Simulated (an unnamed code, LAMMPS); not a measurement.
# Glassy 65SiO2-8Al2O3-28SrO (mol %) (115 atoms) in motion

Wanted: a short trajectory of glassy 65SiO2-8Al2O3-28SrO (mol %) (115 atoms) with its pair distributions.

Program: the unnamed code. Level of theory: Kohn-Sham DFT, PBE, PAW (set soft_2), plane waves. Results are calculated unless marked as measured.

## 1. Set-up

The cell holds 115 atoms: 26 Si, 6 Al, 11 Sr and 72 O. Its edges and angles: a = 11.766 Å, b = 11.766 Å, c = 11.766 Å, α = 90.0°, β = 90.0°, γ = 90.0°. 115 atoms (26 Si, 6 Al, 11 Sr, 72 O) placed at random at 2.97 g/cm³, melted at 4000 K for 10 ps at fixed volume with the Morse and Coulomb pair potential with partial charges (Pedone, Malavasi, Menziani, Cormack and Segre, J. Phys. Chem. B 110, 11780 (2006)). Quenched from 4000 K to 300 K at 20 K/ps and fixed volume, held 10 ps at zero pressure.

What the set-up can't give: The quench rate of 20 K/ps is many orders above laboratory rates, so the cell is likely richer in defects and strain than a real sample. The network of bonds at the start is that of the classical potential that made the cell. Only the Γ point is sampled, in a cell whose shortest periodic width is 12 Å.

## 2. Making the structure

A classical potential makes the cell.

This step: classical MD, Morse and Coulomb pair potential with partial charges (Pedone, Malavasi, Menziani, Cormack and Segre, J. Phys. Chem. B 110, 11780 (2006)) (LAMMPS 22 Jul 2025 - Update 4).

File in.lmp:

```
# melt-quench of Si26Al6Sr11O72
units metal
atom_style charge
boundary p p p
region box block 0 11.8932 0 11.8932 0 11.8932
create_box 4 box
mass 1 28.0850   # Si
mass 2 26.9815   # Al
mass 3 87.6200   # Sr
mass 4 15.9990   # O
create_atoms 1 random 26 183269 NULL overlap 1.5 maxtry 2000
create_atoms 2 random 6 183276 NULL overlap 1.5 maxtry 2000
create_atoms 3 random 11 183283 NULL overlap 1.5 maxtry 2000
create_atoms 4 random 72 183290 NULL overlap 1.5 maxtry 2000
pair_style hybrid/overlay pedone 5.5 coul/long 8.0
pair_coeff * * coul/long
pair_coeff 1 4 pedone 0.340554 2.006700 2.100000 1   # Si-O
pair_coeff 2 4 pedone 0.361581 1.900442 2.164818 0.9   # Al-O
pair_coeff 3 4 pedone 0.019623 1.886000 3.328330 3   # Sr-O
pair_coeff 4 4 pedone 0.042395 1.379316 3.618701 22   # O-O
set type 1 charge 2.4
set type 2 charge 1.8
set type 3 charge 1.2
set type 4 charge -1.2
kspace_style pppm 1.0e-4
neigh_modify delay 0 every 1 check yes
thermo_style custom step time temp pe press density
thermo_modify norm yes
timestep 0.002
thermo 100
min_style cg
minimize 1e-4 1e-4 200 2000
reset_timestep 0
velocity all create 4000 183270 mom yes dist gaussian
# [... 11 lines left out ...]
fix md all nvt temp 4000 300 0.2
run 92500 post no
unfix md
thermo 1666
fix md all npt temp 300 300 0.2 iso 0 0 2
run 5000 post no
unfix md
write_dump all custom glass.dump id type xs ys zs modify sort id
```

Run with:

```bash
$ lmp -in in.lmp -log none -nocite
```

Numbers of over 12 decimals in the logs are rounded to 6 here.

What it wrote:

```text
LAMMPS (22 Jul 2025 - Update 4)
Created orthogonal box = (0 0 0) to (11.8932 11.8932 11.8932)
Created 26 atoms
Created 6 atoms
Created 11 atoms
Created 72 atoms
PPPM initialization ...
  G vector (1/distance) = 0.3742948
  grid = 12 12 12
  estimated relative force accuracy = 8.3667246e-05
   Step          Time           Temp          PotEng         Press         Density
         0   0              0             -2.1172807      719892.33      2.9689893
        82   0.164          0             -14.895398     -16486.144      2.9689893
Minimization stats:
  Stopping criterion = energy tolerance
  Energy initial, next-to-last, final =
     -2.11728068083191  -14.8943470301161  -14.8953980378283
  Force two-norm initial, final = 340.35945 2.5865627
  Iterations, force evaluations = 82 99
   Step          Time           Temp          PotEng         Press         Density
         0   0              4000          -14.895398      20938.046      2.9689893
       500   1              2112.5407     -14.786586      10355.994      2.9689893
      1000   2              2205.9063     -14.790486     -6766.4096      2.9689893
   Step          Time           Temp          PotEng         Press         Density
      1000   2              2205.9063     -14.790486     -6766.4096      2.9689893
      1666   3.332          4133.2339     -14.34655       55451.226      2.9689893
      2499   4.998          3778.0446     -14.429208      40223.375      2.9689893
      3332   6.664          4719.7459     -14.397192      48650.491      2.9689893
      4165   8.33           3789.4073     -14.447868      32502.245      2.9689893
      4998   9.996          3535.6767     -14.42704       21417.135      2.9689893
      5831   11.662         3405.4602     -14.495048      30201.093      2.9689893
[... 1 line left out ...]
   Step          Time           Temp          PotEng         Press         Density
[... 12 lines left out ...]
   Step          Time           Temp          PotEng         Press         Density
[... 1 line left out ...]
     99960   199.92         306.39348     -15.079195      5272.6948      3.0885954
    101626   203.252        305.67949     -15.079222      11221.142      3.1098567
    103292   206.584        310.53174     -15.080358     -3398.6711      3.0464155
    103500   207            317.08932     -15.081948     -8542.4535      3.0660998
```

## 3. Dynamics started at 300 K

A Langevin thermostat couples each atom to a heat bath, at the price of damped dynamics. The time step is 1.0 fs.

File input.yaml:

```yaml
crystal:
  lattice:
    - [11.76629, 0.0, 0.0]
    - [0.0, 11.76629, 0.0]
    - [0.0, 0.0, 11.76629]
  atoms:
    - { symbol: Si, position: [0.37651, 0.83976, 0.31842] }
    - { symbol: Si, position: [0.01188, 0.71958, 0.92316] }
    - { symbol: Si, position: [0.36412, 0.26615, 0.25908] }
    - { symbol: Si, position: [0.52111, 0.42807, 0.53276] }
    - { symbol: Si, position: [0.16045, 0.52939, 0.03234] }
    - { symbol: Si, position: [0.75528, 0.4067, 0.43722] }
    - { symbol: Si, position: [0.10434, 0.82244, 0.28888] }
    - { symbol: Si, position: [0.89893, 0.60576, 0.53047] }
    - { symbol: Si, position: [0.70936, 0.59684, 0.25909] }
    - { symbol: Si, position: [0.27876, 0.12718, 0.47485] }
    - { symbol: Si, position: [0.75875, 0.61961, 0.88107] }
    - { symbol: Si, position: [0.00996, 0.0632, 0.87135] }
    - { symbol: Si, position: [0.54858, 0.68073, 0.44964] }
    - { symbol: Si, position: [0.27562, 0.968, 0.86022] }
    - { symbol: Si, position: [0.28043, 0.52728, 0.27692] }
    - { symbol: Si, position: [0.72013, 0.9479, 0.23095] }
    - { symbol: Si, position: [0.47876, 0.57635, 0.12736] }
    - { symbol: Si, position: [0.07011, 0.95986, 0.52217] }
    - { symbol: Si, position: [0.6305, 0.74965, 0.70063] }
    - { symbol: Si, position: [0.28975, 0.34427, 0.59773] }
    - { symbol: Si, position: [0.16281, 0.79279, 0.70659] }
    - { symbol: Si, position: [0.95143, 0.60971, 0.26522] }
    - { symbol: Si, position: [0.01113, 0.3685, 0.17125] }
    - { symbol: Si, position: [0.50956, 0.3647, 0.97335] }
    - { symbol: Si, position: [0.67031, 0.8188, 0.0243] }
    - { symbol: Si, position: [0.67452, 0.17347, 0.72952] }
    - { symbol: Al, position: [0.77308, 0.9632, 0.83029] }
    - { symbol: Al, position: [0.40242, 0.19074, 0.7742] }
    - { symbol: Al, position: [0.16811, 0.5751, 0.53813] }
    - { symbol: Al, position: [0.41086, 0.82321, 0.04307] }
    - { symbol: Al, position: [0.66143, 0.42514, 0.76649] }
    - { symbol: Al, position: [0.9637, 0.93542, 0.09178] }
    - { symbol: Sr, position: [0.57166, 0.11806, 0.43758] }
    - { symbol: Sr, position: [0.80523, 0.91096, 0.5489] }
    - { symbol: Sr, position: [0.51676, 0.09639, 0.01952] }
    - { symbol: Sr, position: [0.18545, 0.08718, 0.14506] }
    - { symbol: Sr, position: [0.9549, 0.26211, 0.60709] }
    - { symbol: Sr, position: [0.9278, 0.13839, 0.32831] }
    - { symbol: Sr, position: [0.40525, 0.88395, 0.59199] }
    - { symbol: Sr, position: [0.83691, 0.29424, 0.94443] }
    - { symbol: Sr, position: [0.69315, 0.27945, 0.20551] }
    - { symbol: Sr, position: [0.19366, 0.28403, 0.90176] }
    - { symbol: Sr, position: [0.39218, 0.56855, 0.81133] }
    - { symbol: O, position: [0.84289, 0.31184, 0.41369] }
    - { symbol: O, position: [0.49754, 0.27585, 0.28467] }
    - { symbol: O, position: [0.8249, 0.6296, 0.19856] }
    - { symbol: O, position: [0.14335, 0.02155, 0.86605] }
    - { symbol: O, position: [0.35012, 0.06885, 0.83079] }
    - { symbol: O, position: [0.57064, 0.45499, 0.65971] }
    - { symbol: O, position: [0.99058, 0.06713, 0.01643] }
    - { symbol: O, position: [0.64747, 0.66369, 0.35926] }
    - { symbol: O, position: [0.07252, 0.62775, 0.00169] }
    - { symbol: O, position: [0.42741, 0.27258, 0.90962] }
    - { symbol: O, position: [0.77438, 0.48921, 0.87972] }
    - { symbol: O, position: [0.39944, 0.95544, 0.38485] }
    - { symbol: O, position: [0.73372, 0.29389, 0.75673] }
    - { symbol: O, position: [0.03119, 0.71682, 0.24994] }
    - { symbol: O, position: [0.91408, 0.99395, 0.80969] }
    - { symbol: O, position: [0.66257, 0.06051, 0.17858] }
    - { symbol: O, position: [0.86156, 0.9635, 0.19526] }
    - { symbol: O, position: [0.7004, 0.86279, 0.73343] }
    - { symbol: O, position: [0.23717, 0.80355, 0.31401] }
    - { symbol: O, position: [0.71805, 0.11478, 0.61695] }
    - { symbol: O, position: [0.3032, 0.2826, 0.72093] }
    - { symbol: O, position: [0.09496, 0.74184, 0.8092] }
    - { symbol: O, position: [0.46258, 0.4509, 0.06901] }
    - { symbol: O, position: [0.73084, 0.47286, 0.31977] }
    - { symbol: O, position: [0.75786, 0.89736, 0.96265] }
    - { symbol: O, position: [0.30718, 0.39131, 0.28185] }
    - { symbol: O, position: [0.02586, 0.56739, 0.55926] }
    - { symbol: O, position: [0.9818, 0.05504, 0.52177] }
    - { symbol: O, position: [0.0554, 0.87964, 0.40931] }
    - { symbol: O, position: [0.5456, 0.87082, 0.00715] }
    - { symbol: O, position: [0.07906, 0.40592, 0.05524] }
    - { symbol: O, position: [0.55554, 0.44513, 0.87593] }
    - { symbol: O, position: [0.0753, 0.26588, 0.22524] }
    - { symbol: O, position: [0.54313, 0.19443, 0.72981] }
    - { symbol: O, position: [0.08341, 0.87913, 0.62828] }
    [... 31 atom lines left out ...]
    - { symbol: O, position: [0.31338, 0.91096, 0.97432] }
    - { symbol: O, position: [0.23483, 0.49346, 0.93053] }
    - { symbol: O, position: [0.3739, 0.111, 0.57094] }
    - { symbol: O, position: [0.69031, 0.64224, 0.76196] }
    - { symbol: O, position: [0.71063, 0.95667, 0.36282] }
    - { symbol: O, position: [0.40431, 0.5837, 0.24051] }
kpoints:
  mp_grid: { grid: [1, 1, 1] }
hamiltonian:
  xc: pbe
scf:
  occupations: { method: gaussian, width: 0.025 }
output:
  forces: true
md:
  timestep: 1.0
  n_steps: 130
  ensemble: nvt_langevin
  temperature: 300
  initial_velocities: maxwell_boltzmann
  seed: 6128
```

Run with:

```bash
$ dft run input.yaml --threads 4 --pin off --max-ram 8192MiB --backend cpu --events-out ev --progress --plain --runs-dir out
```

What it wrote:

```text
Warning: md: disabling space-group detection — thermal motion breaks the input geometry's symmetry, so no spatial operation reduces the k-mesh or symmetrises the density; time reversal is kept, so that k and −k are solved as one point where they differ and the mesh holds both, and exact exchange and, on two spinor components, a DFT+U term hold to it where the run has them: [...]
Engine: dft, x86_64-unknown-linux-gnu
Pseudopotentials: kind: paw
Pseudopotential: Si, paw, valence charge 4, recommended cutoff 420 eV (normal), Si.paw
Pseudopotential: Al, paw, valence charge 3, recommended cutoff 420 eV (normal), Al.paw
Pseudopotential: Sr, paw, valence charge 10, recommended cutoff 420 eV (normal), Sr.paw
Pseudopotential: O, paw, valence charge 6, recommended cutoff 420 eV (normal), O.paw
Functional definition: PBE
  parameter kappa = 0.804
  parameter beta = 0.066725
  exchange = pbe_x(kappa = kappa, mu = beta*pi^2/3)
  correlation = pbe_c(beta = beta)
Crystal: 115 atoms, lattice volume = 1628.991 Å³
Basis set: ecut = 420 eV, 31799 PW (Γ), exchange–correlation on 160×160×160 points (8 copies of the dense FFT grid, shifted against one another)
Bands: 447, of which v1, the nominal top of the filled ones, is band 332 counted from 1 (331 counted from 0)
Symmetry: 1 space group operations
k-points: 1
Non-local potential: Si, projectors of the file, l = 0: 2, l = 1: 2, l = 2: 2
Non-local potential: Al, projectors of the file, l = 0: 2, l = 1: 2, l = 2: 1
Non-local potential: Sr, projectors of the file, l = 0: 3, l = 1: 2, l = 2: 2
Non-local potential: O, projectors of the file, l = 0: 2, l = 1: 2, l = 2: 1
PAW form: soft (Blöchl's): semilocal exchange-correlation on the pseudo side does not see the compensation charge
PAW one-centre angular grid: Si, 110 points (default); XC on 64 Gauss nodes
PAW one-centre angular grid: Al, 110 points (default); XC on 64 Gauss nodes
PAW one-centre angular grid: Sr, 110 points (default); XC on 64 Gauss nodes
PAW one-centre angular grid: O, 110 points (default); XC on 64 Gauss nodes
Initial density: superposition of atomic densities (neutral atoms: chi_scale 0, normalization atom), corrected by the library's trained network
Initial wavefunctions: pseudopotential atomic-orbital guess
Functional: x = pbe(κ = 0.804, μ = 0.219515), c = pbe(β = 0.066725)
SCF iter   1: F=—  HF=-99734.621136 eV  |F-HF|=—  |Δ(HF+E_count)|=         —  Δρ=1.87e-3  dr2=8.07e-2  ethr=1.77e-3  ⟨swp⟩=8.0  Hψ=2470  notcnv=0  defer=62
preconditioner: auto → Resta (q_TF=auto, 2.349 Å⁻¹)  ε∞=3.3  [insulator: Δε(μ)=3.127 eV  Ē_g=15.343 eV  σ=0.025 eV  W_gap=1.00  n_scr=364 (ndim 8)  ℏωp=23.3 eV  f_vac=0.104  D(μ)=0.00/eV (n_scr^D=0)  ε∞_Penn≈3.3]
SCF iter   2: F=—  HF=-99734.636519 eV  |F-HF|=—  |Δ(HF+E_count)|=   1.54e-2  Δρ=9.96e-4  dr2=2.14e-2  ethr=1.22e-5  ⟨swp⟩=3.0  Hψ=736  notcnv=0  defer=111
SCF iter   3: F=—  HF=-99734.641783 eV  |F-HF|=—  |Δ(HF+E_count)|=   5.26e-3  Δρ=5.32e-4  dr2=5.40e-3  ethr=3.22e-6  ⟨swp⟩=2.0  Hψ=622  notcnv=0  defer=111
SCF iter   4: F=—  HF=-99734.641466 eV  |F-HF|=—  |Δ(HF+E_count)|=   3.17e-4  Δρ=1.44e-4  dr2=4.25e-4  ethr=8.13e-7  ⟨swp⟩=2.0  Hψ=623  notcnv=0  defer=111
SCF iter   5: F=—  HF=-99734.641588 eV  |F-HF|=—  |Δ(HF+E_count)|=   1.22e-4  Δρ=9.53e-5  dr2=1.26e-4  ethr=6.40e-8  ⟨swp⟩=2.0  Hψ=659  notcnv=0  defer=111
SCF iter   6: F=—  HF=-99734.641630 eV  |F-HF|=—  |Δ(HF+E_count)|=   4.19e-5  Δρ=2.92e-5  dr2=1.38e-5  ethr=1.89e-8  ⟨swp⟩=2.0  Hψ=656  notcnv=0  defer=111
SCF iter   7: F=—  HF=-99734.641982 eV  |F-HF|=—  |Δ(HF+E_count)|=   3.52e-4  Δρ=1.11e-5  dr2=1.95e-6  ethr=2.07e-9  ⟨swp⟩=2.0  Hψ=777  notcnv=0  defer=111
SCF iter   8: F=—  HF=-99734.641984 eV  |F-HF|=—  |Δ(HF+E_count)|=   1.96e-6  Δρ=7.53e-6  dr2=7.96e-7  ethr=2.94e-10  ⟨swp⟩=2.0  Hψ=656  notcnv=0  defer=111
SCF iter   9: F=-99734.641984 eV  HF=-99734.641984 eV  |F-HF|=3.19e-8  |Δ(HF+E_count)|=   1.21e-7  Δρ=1.88e-6  dr2=6.12e-8  ethr=1.51e-11  ⟨swp⟩=3.0  Hψ=1571  notcnv=0
SCF 1 converged in 9 iterations: F = -99734.641984 eV  dr2 = 6.12e-8
  greatest PAW one-centre occupation: 0.987 electrons in one spin orbital (limit 2), on the Sr atom at site 40 (counted from 0), in its partial waves of l = 0
md step     0: t =     0.00 fs  T =   297.4 K  F+E_penalty+E_count = -99734.64198384 eV  E_kin = 4.420692 eV  (9 SCF iters)
[... from here on, the SCF cycles and remarks between the steps are left out ...]
md step     1: t =     1.00 fs  T =   305.3 K  F+E_penalty+E_count = -99734.81707708 eV  E_kin = 4.538929 eV  (8 SCF iters)
md step     2: t =     2.00 fs  T =   325.2 K  F+E_penalty+E_count = -99735.12157686 eV  E_kin = 4.834210 eV  (8 SCF iters)
md step     3: t =     3.00 fs  T =   349.0 K  F+E_penalty+E_count = -99735.52197501 eV  E_kin = 5.187948 eV  (8 SCF iters)
md step     4: t =     4.00 fs  T =   374.4 K  F+E_penalty+E_count = -99735.99171737 eV  E_kin = 5.566102 eV  (8 SCF iters)
md step     5: t =     5.00 fs  T =   402.6 K  F+E_penalty+E_count = -99736.49175069 eV  E_kin = 5.985202 eV  (6 SCF iters)
md step     6: t =     6.00 fs  T =   431.0 K  F+E_penalty+E_count = -99736.96875018 eV  E_kin = 6.406142 eV  (6 SCF iters)
md step     7: t =     7.00 fs  T =   455.6 K  F+E_penalty+E_count = -99737.38586417 eV  E_kin = 6.773103 eV  (6 SCF iters)
md step     8: t =     8.00 fs  T =   479.8 K  F+E_penalty+E_count = -99737.72694114 eV  E_kin = 7.132073 eV  (6 SCF iters)
md step     9: t =     9.00 fs  T =   492.3 K  F+E_penalty+E_count = -99737.98864221 eV  E_kin = 7.317568 eV  (6 SCF iters)
md step    10: t =    10.00 fs  T =   502.7 K  F+E_penalty+E_count = -99738.17712845 eV  E_kin = 7.473073 eV  (8 SCF iters)
md step    11: t =    11.00 fs  T =   511.0 K  F+E_penalty+E_count = -99738.28861292 eV  E_kin = 7.596539 eV  (6 SCF iters)
md step    12: t =    12.00 fs  T =   507.6 K  F+E_penalty+E_count = -99738.33131748 eV  E_kin = 7.545666 eV  (6 SCF iters)
md step    13: t =    13.00 fs  T =   502.5 K  F+E_penalty+E_count = -99738.32412509 eV  E_kin = 7.469637 eV  (6 SCF iters)
md step    14: t =    14.00 fs  T =   495.8 K  F+E_penalty+E_count = -99738.28301588 eV  E_kin = 7.370251 eV  (6 SCF iters)
md step    15: t =    15.00 fs  T =   485.4 K  F+E_penalty+E_count = -99738.21997651 eV  E_kin = 7.215219 eV  (6 SCF iters)
md step    16: t =    16.00 fs  T =   486.0 K  F+E_penalty+E_count = -99738.14462340 eV  E_kin = 7.224783 eV  (6 SCF iters)
md step    17: t =    17.00 fs  T =   477.2 K  F+E_penalty+E_count = -99738.06822323 eV  E_kin = 7.093055 eV  (6 SCF iters)
md step    18: t =    18.00 fs  T =   471.2 K  F+E_penalty+E_count = -99737.99400079 eV  E_kin = 7.004116 eV  (6 SCF iters)
md step    19: t =    19.00 fs  T =   461.0 K  F+E_penalty+E_count = -99737.92936728 eV  E_kin = 6.852857 eV  (6 SCF iters)
md step    20: t =    20.00 fs  T =   459.4 K  F+E_penalty+E_count = -99737.88233590 eV  E_kin = 6.828284 eV  (8 SCF iters)
md step    21: t =    21.00 fs  T =   453.5 K  F+E_penalty+E_count = -99737.83950189 eV  E_kin = 6.740612 eV  (6 SCF iters)
md step    22: t =    22.00 fs  T =   448.3 K  F+E_penalty+E_count = -99737.80879683 eV  E_kin = 6.664515 eV  (6 SCF iters)
md step    23: t =    23.00 fs  T =   436.5 K  F+E_penalty+E_count = -99737.80033799 eV  E_kin = 6.487938 eV  (6 SCF iters)
[...]
md step   123: t =   123.00 fs  T =   382.9 K  F+E_penalty+E_count = -99739.93211876 eV  E_kin = 5.691861 eV  (6 SCF iters)
md step   124: t =   124.00 fs  T =   384.8 K  F+E_penalty+E_count = -99739.96783162 eV  E_kin = 5.719559 eV  (6 SCF iters)
md step   125: t =   125.00 fs  T =   380.2 K  F+E_penalty+E_count = -99739.99715125 eV  E_kin = 5.651737 eV  (6 SCF iters)
md step   126: t =   126.00 fs  T =   387.6 K  F+E_penalty+E_count = -99740.02454258 eV  E_kin = 5.762160 eV  (6 SCF iters)
md step   127: t =   127.00 fs  T =   387.7 K  F+E_penalty+E_count = -99740.04026376 eV  E_kin = 5.763151 eV  (6 SCF iters)
md step   128: t =   128.00 fs  T =   389.7 K  F+E_penalty+E_count = -99740.03524295 eV  E_kin = 5.792643 eV  (6 SCF iters)
md step   129: t =   129.00 fs  T =   389.0 K  F+E_penalty+E_count = -99740.00857809 eV  E_kin = 5.782974 eV  (6 SCF iters)
md step   130: t =   130.00 fs  T =   383.4 K  F+E_penalty+E_count = -99739.95051280 eV  E_kin = 5.698997 eV  (8 SCF iters)
SCF converged after 8 iterations
Free energy (F): -99739.950513 eV
Harris-Foulkes:  -99739.950513 eV  (|F-HF|=4.21e-9)
Internal energy: -99739.950513 eV  (E = F + TS)
E sigma→0 (E₀):  -99739.950513 eV
Fermi energy:    6.317579 eV
--- Per-component energies (eV) ---
  E_band       = -2880.220999
  E_kinetic    = 16818.208454
  E_local      = -42666.796871  (includes V_loc(G=0)·N_el)
  E_nonlocal   = 6353.074996
  E_hartree    = 14908.123197
  E_xc         = -8957.082284
  E_vxc        = -10036.678400  (∫ρ·V_xc dr)
  E_paw        = -57209.849150  (= ΣΔE_a)
  E_vpaw       = -3164.463093  (= ΣTr[D̂ρ^β])
  E_aug_tail   = 0.182050  (compensation charges beyond the density's cutoff)
  E_ewald      = -28985.810906
  E_smearing   = -0.000000  (= −TS)
  E_closure    = -0.000000  (closes the sum)
  Σ components = -99739.950513   (vs F -99739.950513, Δ=0.00e0)
--- Forces (eV/Å), atoms counted from 1 ---
  atom   1  Si     0.81182107    -0.36429366    -1.72588494
  atom   2  Si     0.03842633     2.02168856     1.75638433
  atom   3  Si    -1.15894493     0.32247571     1.25114631
  atom   4  Si    -0.40246218     0.90140218     0.38799298
  atom   5  Si     0.23598760    -1.54849984    -0.88454674
  atom   6  Si     0.13466193     0.98484215     1.26992143
  atom   7  Si    -0.97752231     0.21651162    -0.92298286
  atom   8  Si    -2.06183096     0.78331027    -2.04829549
  atom   9  Si    -1.86415410     0.93622808     0.13430203
  atom  10  Si     1.48222335    -0.62611714    -0.60331889
  atom  11  Si     0.04959817    -0.66139399     1.10038209
  atom  12  Si    -1.19949417     0.72164807    -0.53682579
  atom  13  Si    -0.09661382    -0.43588383    -1.04042386
  atom  14  Si     0.00134663     0.49315431    -0.79050776
[...]
atom 114  O      0.03887470    -0.38004208    -1.41675363
  atom 115  O     -0.45941729     0.29046159    -0.29407097
  max |Σ_I F_I| component: 1.00e-4 eV/Å
--- MD trajectory: 130 steps, t = 0.0 → 130.0 fs ---
  final state: T = 383.4 K   F+E_penalty+E_count = -99739.95051280 eV   E_kin = 5.698997 eV
```

The job ended after 43 min (4 threads of AMD EPYC 7R43, shared host; peak memory 2.4 GiB).

The program notes that it switched symmetry off.

(Continued in part 2 of 3.)

[Logs are printed without paths, hosts, clocks, repeated set-up lines and the standing remarks that a program may print on its own settings, such as how far it seeks lower states.]

[Hosts, paths, dates, database ids (printed as entryN), source tags and the programs' standing remarks are cut or masked in the printed files.]
